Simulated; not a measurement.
## O_i (4-fold void) in TiO2 (I4_1/amd), charge 0

One charge state (0) of a self-interstitial in TiO2 (I4_1/amd), run in a cell of 96 host atoms with 1 O put in.

Calculated with an electronic-structure code; plane-wave PAW DFT, r2SCAN; relaxation and single points of a defect supercell.

### 1. Starting point

The cell holds 97 atoms: 32 Ti and 65 O. Its edges and angles: a = 10.684 Å, b = 10.684 Å, c = 9.593 Å, α = 90.0°, β = 90.0°, γ = 90.0°. It derives from TiO2 (space group I4_1/amd). Nearest the centre at fractional (0.625, 0.375, 0.250): O97 at 0.00 Å, O64 at 1.93 Å, O85 at 1.93 Å, O95 at 1.93 Å, O70 at 1.93 Å, Ti53 at 2.67 Å, Ti56 at 2.67 Å, Ti77 at 2.67 Å.

The host's dielectric constants go in as inputs: (6.86, 6.86, 6.30) for the electrons alone, (65.68, 65.68, 30.22) with the ions, computed on the host (DFPT, PBEsol, on the r2SCAN cell), and a cell off the functional's own equilibrium shifts the ionic part.

The cell's shortest repeat is 9.6 Å.

### 2. Relaxing the atoms, r2SCAN

Random displacements of about 0.05 Å break the site symmetry at the start, so that the relaxation can reach a distorted minimum if there is one. Forces are taken at one point at (¼, ¼, ¼).

q0.relax/input.yaml reads:

```yaml
crystal:
  lattice:
    - [3.77722781, 3.77722781, 0.0]
    - [-3.77722781, 3.77722781, 0.0]
    - [0.0, 0.0, 9.59309384]
  atoms:
    - { symbol: Ti, position: [0.0, 0.0, 0.0] }
    - { symbol: Ti, position: [0.0, 0.5, 0.5] }
    - { symbol: Ti, position: [0.5, 0.0, 0.5] }
    - { symbol: Ti, position: [0.5, 0.5, 0.0] }
    - { symbol: Ti, position: [0.25, 0.25, 0.25] }
    - { symbol: Ti, position: [0.25, 0.75, 0.75] }
    - { symbol: Ti, position: [0.75, 0.25, 0.75] }
    - { symbol: Ti, position: [0.75, 0.75, 0.25] }
    - { symbol: O, position: [0.25, 0.25, 0.45716038] }
    - { symbol: O, position: [0.25, 0.75, 0.95716038] }
    - { symbol: O, position: [0.75, 0.25, 0.95716038] }
    - { symbol: O, position: [0.75, 0.75, 0.45716038] }
    - { symbol: O, position: [0.0, 0.0, 0.20716038] }
    - { symbol: O, position: [0.0, 0.5, 0.70716038] }
    - { symbol: O, position: [0.5, 0.0, 0.70716038] }
    - { symbol: O, position: [0.5, 0.5, 0.20716038] }
    - { symbol: O, position: [0.25, 0.25, 0.04283962] }
    - { symbol: O, position: [0.25, 0.75, 0.54283962] }
    - { symbol: O, position: [0.75, 0.25, 0.54283962] }
    - { symbol: O, position: [0.75, 0.75, 0.04283962] }
    - { symbol: O, position: [0.0, 0.0, 0.79283962] }
    - { symbol: O, position: [0.0, 0.5, 0.29283962] }
    - { symbol: O, position: [0.5, 0.0, 0.29283962] }
    - { symbol: O, position: [0.5, 0.5, 0.79283962] }
  supercell: [2, 2, 1]
  defects: [{ interstitial: { symbol: O, position: [0.625, 0.375, 0.25] } }]
basis:
  ecutwfc: 500
  xc_grid: 2
hamiltonian:
  xc: r2scan
  pseudopotentials: { kind: paw, paw: { folder: soft_1 } }
kpoints:
  mp_grid: { grid: [1, 1, 1], shift: [0.25, 0.25, 0.25] }
scf:
  occupations: { method: fixed }
  max_iter: 100
output:
  forces: true
  charged_corrections: { epsilon: [6.86, 6.86, 6.3], static_epsilon: [65.68, 65.68, 30.22] }
relax:
  f_tol: 0.02
  max_steps: 80
  random_displacement: { amplitude: 0.05, seed: 9378 }
checkpoint:
  write: "../q0.relax.run"
  compress: false
  write_wavefunctions: true
  write_every: 100000
```

Command:

```sh
$ dft run input.yaml --threads 32 --pin off --max-ram 56524MiB --backend cuda --events-out ev --progress --plain --runs-dir out --max-vram 78GiB
```

What it wrote:

```text
Engine: dft, aarch64-unknown-linux-gnu
[...]
Pseudopotential: Ti, paw, valence charge 12, recommended cutoff 500 eV (meta_gga), soft_1/Ti.paw
Pseudopotential: O, paw, valence charge 6, recommended cutoff 500 eV (meta_gga), soft_1/O.paw
Functional definition: r2SCAN
[...]
Crystal: 97 atoms, lattice volume = 1094.952 Å³
Basis set: ecut = 500 eV, 27819 PW (Γ), exchange–correlation on 160×160×144 points (8 copies of the dense FFT grid, shifted against one another)
Bands: 484, of which v1, the nominal top of the filled ones, is band 387 counted from 1 (386 counted from 0)
[...]
k-points: 1
[...]
Functional: x = r2scan, c = r2scan; τ floored in thin density (d = 2e-4 eV/Å³)
[...]
SCF iter   2: F=—  HF=-117251.975668 eV  |F-HF|=—  |Δ(HF+E_count)|=   6.49e-1  Δρ=9.26e-2  dr2=1.06e2  dr2_τ=1.25e1  ethr=3.10e-3  ⟨swp⟩=4.0  Hψ=1044  notcnv=0  defer=95
[...]
SCF iter  21: F=-117239.734910 eV  HF=-117239.734911 eV  |F-HF|=6.46e-7  |Δ(HF+E_count)|=   4.33e-7  Δρ=1.41e-5  dr2=1.15e-6  dr2_τ=9.77e-8  ethr=1.29e-9  ⟨swp⟩=2.0  Hψ=1332  notcnv=0
SCF 1 converged in 21 iterations: F = -117239.734910 eV  dr2 = 1.15e-6
[...]
relax step   1: F+E_penalty+E_count = -117239.73491010 eV  Δ(F+E_penalty+E_count) = +0.000e0 eV  max|allowed force component| = 3.588e0 eV/Å  Δτ_max = 0.0000 Å  (21 SCF iters, dr2 threshold 1.00e-5 eV [...]
[...]
SCF 2 converged in 7 iterations: F = -117243.036598 eV  dr2 = 9.46e-5
[...]
relax step   4: F+E_penalty+E_count = -117245.46688280 eV  Δ(F+E_penalty+E_count) = -8.974e-1 eV  max|allowed force component| = 2.536e0 eV/Å  Δτ_max = 0.1953 Å  (7 SCF iters, dr2 threshold 1.00e-4 eV [...]
[...]
SCF 9 converged in 7 iterations: F = -117247.139221 eV  dr2 = 8.18e-7
[...]
SCF 11 converged in 2 iterations: F = -117247.140171 eV  dr2 = 2.44e-8
[...]
```

Run time: 12 s. Hardware: 1 × NVIDIA GB200 with 32 threads of Arm Neoverse V2, shared host; peak memory 1.8 GiB.

The steps of the relaxation:

| step | energy less that of the first step (eV) | largest force component (eV/Å) |
| --- | --- | --- |
| 1 | 0.0000 | 3.5880 |
| 2 | -3.3017 | 2.4793 |
| 3 | -4.8345 | 3.1997 |
| 4 | -5.7320 | 2.5358 |
| 5 | -6.3379 | 2.8068 |
| 6 | -6.9157 | 0.7559 |
| 7 | -7.2424 | 0.4044 |
| 8 | -7.3938 | 0.1238 |
| 9 | -7.4043 | 0.0605 |
| 10 | -7.4053 | 0.0140 |

The atoms that moved most (Å, from the sites as typed, ahead of the random displacement, the mean shift of all atoms taken out):

| atom | dx | dy | dz | length |
| --- | --- | --- | --- | --- |
| O97 | -1.146 | -0.001 | -0.428 | 1.223 |
| O85 | -0.703 | 0.000 | -0.018 | 0.703 |
| O70 | 0.043 | -0.185 | 0.041 | 0.194 |
| O95 | 0.043 | 0.184 | 0.041 | 0.194 |
| O47 | -0.004 | -0.184 | 0.041 | 0.189 |
| O94 | -0.004 | 0.184 | 0.041 | 0.188 |
| O40 | 0.114 | 0.000 | 0.017 | 0.115 |
| O12 | 0.019 | 0.089 | -0.021 | 0.094 |

The largest force component ends at 0.0139 eV/Å, within the tolerance of 0.02 eV/Å. The energy fell by 7.41 eV, counted from the randomly displaced start.

Neighbours of O97 at the end:

| atom | distance (Å) |
| --- | --- |
| O85 | 1.445 |
| Ti8 | 2.121 |
| Ti77 | 2.123 |
| Ti73 | 2.125 |
| O89 | 2.542 |
| O20 | 2.542 |
| O70 | 2.546 |
| O95 | 2.547 |

Among the atoms that came to bonding distance: O85–O97 1.45 Å (from 1.93).

### 3. Levels and charges at this geometry

The relaxed structure is kept and the sampling changed to a 2×2×2 shifted mesh. This run also reports how far each state near the gap is spread.

The sampling is now a 2×2×2 shifted mesh.

q0.point/input.yaml reads:

```yaml
crystal:
  checkpoint: "../q0.relax.run"
  host: checkpoint
basis:
  ecutwfc: 500
  xc_grid: 2
hamiltonian:
  xc: r2scan
  pseudopotentials: { kind: paw, paw: { folder: soft_1 } }
kpoints:
  mp_grid: { grid: [2, 2, 2], shift: [0.5, 0.5, 0.5] }
scf:
  occupations: { method: fermi_dirac, width: 0.01 }
  max_iter: 100
output:
  forces: true
  eigenvalues: true
  charged_corrections:
    epsilon: [6.86, 6.86, 6.3]
    static_epsilon: [65.68, 65.68, 30.22]
    defect_position: [0.625, 0.375, 0.25]
  eigenstates: { localisation: true }
  populations: true
  band_densities: [{ bands: [v1, v1] }, { bands: [c1, c1] }]
  write_density: true
  write_potential: true
  volumetric_format: npy
checkpoint:
  read: "../q0.relax.run"
  write: "../q0.point.run"
  compress: false
  write_wavefunctions: false
  write_every: 100000
```

What it wrote:

```text
crystal.checkpoint: the structure is that of <dir>, a `relax` run, at its step 10: its result, under r2scan at a charge of 0 e; 97 atoms read, 0 with a starting moment; crystal.structure_sha256 for th [...]
[...]
Crystal: 97 atoms, lattice volume = 1094.952 Å³
Basis set: ecut = 500 eV, 27819 PW (Γ), exchange–correlation on 160×160×144 points (8 copies of the dense FFT grid, shifted against one another)
Bands: 484, of which v1, the nominal top of the filled ones, is band 387 counted from 1 (386 counted from 0)
[...]
k-points: 4 of 8 (time reversal used)
[...]
SCF iter   4: F=—  HF=-117247.139533 eV  |F-HF|=—  |Δ(HF+E_count)|=   4.36e-7  Δρ=1.24e-5  dr2=1.32e-6  dr2_τ=8.85e-8  ethr=5.43e-10  ⟨swp⟩=2.0  Hψ=2610  notcnv=0
SCF iter   5: F=-117247.139533 eV  HF=-117247.139533 eV  |F-HF|=1.10e-8  |Δ(HF+E_count)|=   8.45e-8  Δρ=2.94e-6  dr2=9.42e-8  dr2_τ=7.98e-9  ethr=1.29e-11  ⟨swp⟩=6.5  Hψ=11298  notcnv=0
SCF 1 converged in 5 iterations: F = -117247.139533 eV  dr2 = 9.42e-8
[...]
SCF converged after 5 iterations
Free energy (F): -117247.139533 eV
[...]
Fermi energy:    8.355363 eV
[...]
--- Löwdin populations: 97 sites ---
[...]
spilling = 0.003258 (of n_electrons = 774.000000)
--- Band densities, each state counted as filled ---
[...]
```

Run time: 4.5 s. Hardware: 1 × NVIDIA GB200 with 32 threads; peak memory 3 GiB; 43 s of CPU time.

Under r2SCAN at a 2×2×2 shifted mesh the largest force component on this structure is 0.01 eV/Å.

States next to the filling edge at the first k-point, on the run's own zero (eigenstates.tsv). The participation number counts the atoms that a state is spread over, of 97; bands count from 0.

| spin | band | energy (eV) | occupation | participation | largest share on | share |
| --- | --- | --- | --- | --- | --- | --- |
| both | 381 | 6.660 | 2.00 | 38.3 | O17 | 0.06 |
| both | 382 | 6.681 | 2.00 | 32.9 | O37 | 0.07 |
| both | 383 | 6.762 | 2.00 | 42.9 | O85 | 0.04 |
| both | 384 | 6.802 | 2.00 | 39.8 | O43 | 0.04 |
| both | 385 | 6.830 | 2.00 | 24.8 | O85 | 0.09 |
| both | 386 | 6.868 | 2.00 | 17.3 | O85 | 0.12 |
| both | 387 | 9.829 | 0.00 | 36.3 | Ti1 | 0.05 |
| both | 388 | 9.921 | 0.00 | 34.5 | Ti5 | 0.06 |
| both | 389 | 10.133 | 0.00 | 38.7 | Ti80 | 0.05 |
| both | 390 | 10.224 | 0.00 | 35.2 | Ti76 | 0.06 |
| both | 391 | 10.266 | 0.00 | 33.2 | Ti8 | 0.07 |

Under r2SCAN at the first k-point of a 2×2×2 shifted mesh, the highest filled state is spread over 17 of 97 atoms, and the lowest empty one, 2.96 eV above it, is spread over 36 of 97 atoms.

From the caveats of place-levels on the r2SCAN run of this state at a 2×2×2 shifted mesh, each cut to its opening words:

- charge 0: its displacements don't fall off away from the defect: farther atoms stand 0.013 Å off the host's places

### 4. Results

- charge: 0
- total moment: none, the run has no spin polarisation
- energy gained in the first finished relaxation of this state as set up: 7.41 eV, from the start as set up
- largest displacement from the places given at the start: 1.22 Å
- neighbours of O97: O 1.45, Ti 2.12, Ti 2.12, Ti 2.13, O 2.54, O 2.54, O 2.55, O 2.55 Å
- highest filled state at the first k-point: spread over 17 of 97 atoms
- lowest empty state at the first k-point: 2.96 eV above it, spread over 36 of 97 atoms

At charge 0 the cell relaxes by 7.41 eV from its start (a figure that depends in part on that start) in its first finished relaxation; after the last one (r2SCAN) atoms stand up to 1.22 Å from the places given at the start; at the first k-point the highest filled state is spread over 17 of 97 atoms and the lowest empty one lies 2.96 eV above it. place-levels (r2SCAN) holds charge 0 at 0 μB (lowest) and 2 μB (2.11 eV over the lowest), and puts (+1/0) at 0.15 eV and (0/−1) at 2.28 eV (no change of the lowest state) above the valence top, with a gap of 2.54 eV. The energy fell by 7.405 eV from the randomly displaced start; against the sites as typed, O97 ends farthest off, by 1.22 Å, once the mean shift is taken out. O97 ends 1.22 Å from where it was put, so the defect's name tells the start alone. Limits: r2SCAN makes the gap too small and tends to spread out bound carriers.

[Logs are printed without paths, hosts, clocks, repeated set-up lines and the standing remarks that a program may print on its own settings, such as how far it seeks lower states.]

[Hosts, paths, dates, database ids (printed as entryN), source tags and the programs' standing remarks are cut or masked in the printed files.]

[A defect's name tells the site on which it was built; relaxed atoms can leave that site.]

[For some hosts the program warned that the k-mesh of the response run may be too coarse for force constants and the static dielectric constant; such warnings are not shown here.]
